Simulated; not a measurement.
# Fe3Si: exchange against strain, a fit and a prediction

How does one exchange coupling of Fe3Si follow strain? One row of the series is withheld as a test of the fit.

Method: PBEsol; plane-wave spin-polarised DFT, collinear, PAW, exchange couplings from one run's states; PAW set soft_1.

In doubt: couplings from runs with rigid moments are approximate, which bears on exchange couplings and what follows from them.

## (1) Set-up

Symmetry: P4/mmm, No. 123, tetragonal system. Conventional cell: a = 2.836 Å, b = 2.836 Å, c = 5.507 Å, α = 90.00°, β = 90.00°, γ = 90.00°. Nearest to Fe lie 4 Si at 2.41 Å and 5 Fe at 2.46 to 2.67 Å. Fe has 8 Fe at 2.46 Å and 2 Si at 2.75 Å nearest. Nearest to Si lie 10 Fe at 2.41 to 2.75 Å. Farther neighbours are not listed.

## (2) The reference run

input.yaml

```yaml
crystal:
  lattice:
    - [2.835638, 0.0, 0.0]
    - [0.0, 2.835638, 0.0]
    - [0.0, 0.0, 5.507041]
  atoms:
    - { symbol: Fe, position: [0.5, 0.5, 0.757765], spin: 1.2 }
    - { symbol: Fe, position: [0.0, 0.0, 0.5], spin: 2.6 }
    - { symbol: Fe, position: [0.5, 0.5, 0.242235], spin: 1.2 }
    - { symbol: Si, position: [0.0, 0.0, 0.0] }
magnetization:
  spin_polarized: true
kpoints:
  mp_grid: { grid: [14, 14, 8] }
  band_path:
    path:
      - [0.0, 0.0, 0.0]
      - [0.0, 0.5, 0.0]
      - [0.5, 0.5, 0.0]
      - [0.0, 0.0, 0.0]
      - [0.0, 0.0, 0.5]
      - [0.0, 0.5, 0.5]
      - [0.5, 0.5, 0.5]
    npoints: 11
hamiltonian:
  xc: pbesol
  pseudopotentials: { kind: paw, paw: { folder: soft_1 }, xc_functional: pbe }
scf:
  occupations: { method: fermi_dirac, width: 0.1 }
  lower_state_search: "off"
output:
  write_bands: true
  eigenstates:
    nscf_kmesh: { grid: [14, 14, 8] }
    top_band: c52
    exchange_couplings: { magnetic: [{ species: Fe }], moments: rigid }
checkpoint:
  read: ground.run
```

The run is started by

```bash
dft run input.yaml --threads 4 --pin off --max-ram 8192MiB --backend cpu --events-out ev --progress --plain --runs-dir out
```

Numbers of over 12 decimals in the logs are rounded to 6 here.

Log:

```text
[...]
k-point 0 ↑: bands = [... 22 lower, 15.7709, 15.7806, 16.6620, 17.0759, 17.4690, 17.4690, 17.5293, 18.3665, ... 5 higher]
  k-point 1 ↑: bands = [... 22 lower, 15.8400, 15.8579, 16.7076, 17.0556, 17.3894, 17.3894, 17.5457, 18.4440, ... 5 higher]
  k-point 2 ↑: bands = [... 22 lower, 16.0146, 16.0146, 16.8266, 17.0110, 17.1784, 17.1784, 17.5807, 18.7442, ... 5 higher]
  k-point 179 ↓: bands = [... 22 lower, 18.9420, 18.9955, 19.0156, 19.2092, 19.3417, 19.3417, 19.5748, 19.9912, ... 5 higher]
[key lines of the parts left out:]
SCF converged after 3 iterations
Magnetization: 4.8311 μB (28.4156 up, 23.5844 down)
Free energy (F): -13969.218309 eV
Fermi energy:    17.740165 eV
```

It took 50 s on 4 threads of Arm Neoverse V1, shared host; peak memory 0.89 GiB; 3.3 min of CPU time.

The state is ferromagnetic, the couplings are taken by the formula for rigid moments, and E = −Σ J_ij e_i·e_j over ordered pairs of unit vectors. The series follows the Fe–Fe pairs at 2.46 Å that are the strongest in this run. The other runs scale the cell and the atoms with it by 1 + ε, without relaxing, and converge the same order anew.

## (3) The series

| strain ε (%) | J (meV) | mean-field temperature (K) | largest moment (μB) | cheapest rotation on the mesh | gap |
| --- | --- | --- | --- | --- | --- |
| -4 | 16.12 | 611 | 2.38 | negative | none |
| -2 | 17.77 | 735 | 2.51 | negative | none |
| -1 | 18.6 | 798 | 2.57 | negative | none |
| 0 | 19.65 | 871 | 2.61 | negative | none |
| +1 | 20.82 | 947 | 2.65 | negative | none |
| +2 | ? | ? | ? | ? | ? |
| +4 | 22.44 | 1069 | 2.74 | negative | none |

The cheapest rotation is the lowest energy of a small turn of the moments; a negative one marks a state that is not the lowest by its couplings. Wanted: J at strain ε = +2 %.

## (4) The fit

J is a net of several terms, and no law is assured; as a first guess try a power of the distance, |J| ∝ d^(−n), a straight line of ln|J| against ln(1 + ε): ln|J| = a + b ln(1 + ε), with n = −b.

| x = ln(1 + ε) | y = ln\|J\| | x − x̄ | y − ȳ | fit |
| --- | --- | --- | --- | --- |
| -0.04082 | 2.780 | -0.0372 | -0.171 | 2.793 |
| -0.02020 | 2.878 | -0.0166 | -0.0734 | 2.881 |
| -0.01005 | 2.923 | -0.00640 | -0.0278 | 2.924 |
| 0 | 2.978 | 0.00365 | 0.0271 | 2.966 |
| 0.009950 | 3.036 | 0.0136 | 0.0850 | 3.009 |
| 0.03922 | 3.111 | 0.0429 | 0.160 | 3.133 |

With x̄ = -0.003651 and ȳ = 2.951, least squares gives b = Σ(x − x̄)(y − ȳ)/Σ(x − x̄)² = 4.247 and a = ȳ − b x̄ = 2.966. At x = 0.01980 the line gives y = 3.051, so J = 21.1 meV.

## (5) What came out

```yaml
j_predicted_by_the_fit: 21.1 meV
j_of_the_withheld_run: 21.7 meV
mean_field_temperature_of_the_withheld_run: 1012 K
largest_moment_of_the_withheld_run: 2.69 μB
its_cheapest_rotation_and_gap: negative, none
```

**Reading.** The fit predicts 21.1 meV, and the withheld run gave 21.7 meV: a miss of 2.9 %. The line holds the rows used within 3 % of J. The mean exponent is n = -4.2; between neighbouring rows it runs from -5.8 to -2.6. This coupling grows as the lattice expands, against what falling overlap alone would give. In 7 of the 7 runs the program gave no Tyablikov temperature (state not lowest). In every row the state is not the lowest by its own couplings, so another order may lie lower. Where the cheapest rotation is negative the state is not the lowest by its own couplings, or nearly so, and the mean-field temperature can be that of another order; the fit is made on J alone. At constrained moments the reference run gives 21.9 meV for these pairs.

**Limits.** Computed site moments are counted inside spheres whose size follows the cell. Couplings at rigid moments can miss size and sign. Atoms were strained with the cell and not relaxed. Temperatures are mean-field values for classical spins, which lie above the model's own transition. The cell is a computed entry of a database, at its computed volume; whether it is the phase that this substance takes at low temperature was not checked, so the results belong to this structure alone. The program's own search for lower states was off in the run that this rests on.

[Logs and program files are shortened in this print: banners, set-up blocks, solver, clock and traceback lines can be left out without a mark of their own.]

[Logs are printed without paths, hosts, clocks, repeated set-up lines and the standing remarks that a program may print on its own settings, such as how far it seeks lower states.]

[Hosts, paths, dates, database ids (printed as entryN), source tags and the programs' standing remarks are cut or masked in the printed files.]

[Where a cell is said to come from a database of computed structures, the database is the Materials Project.]
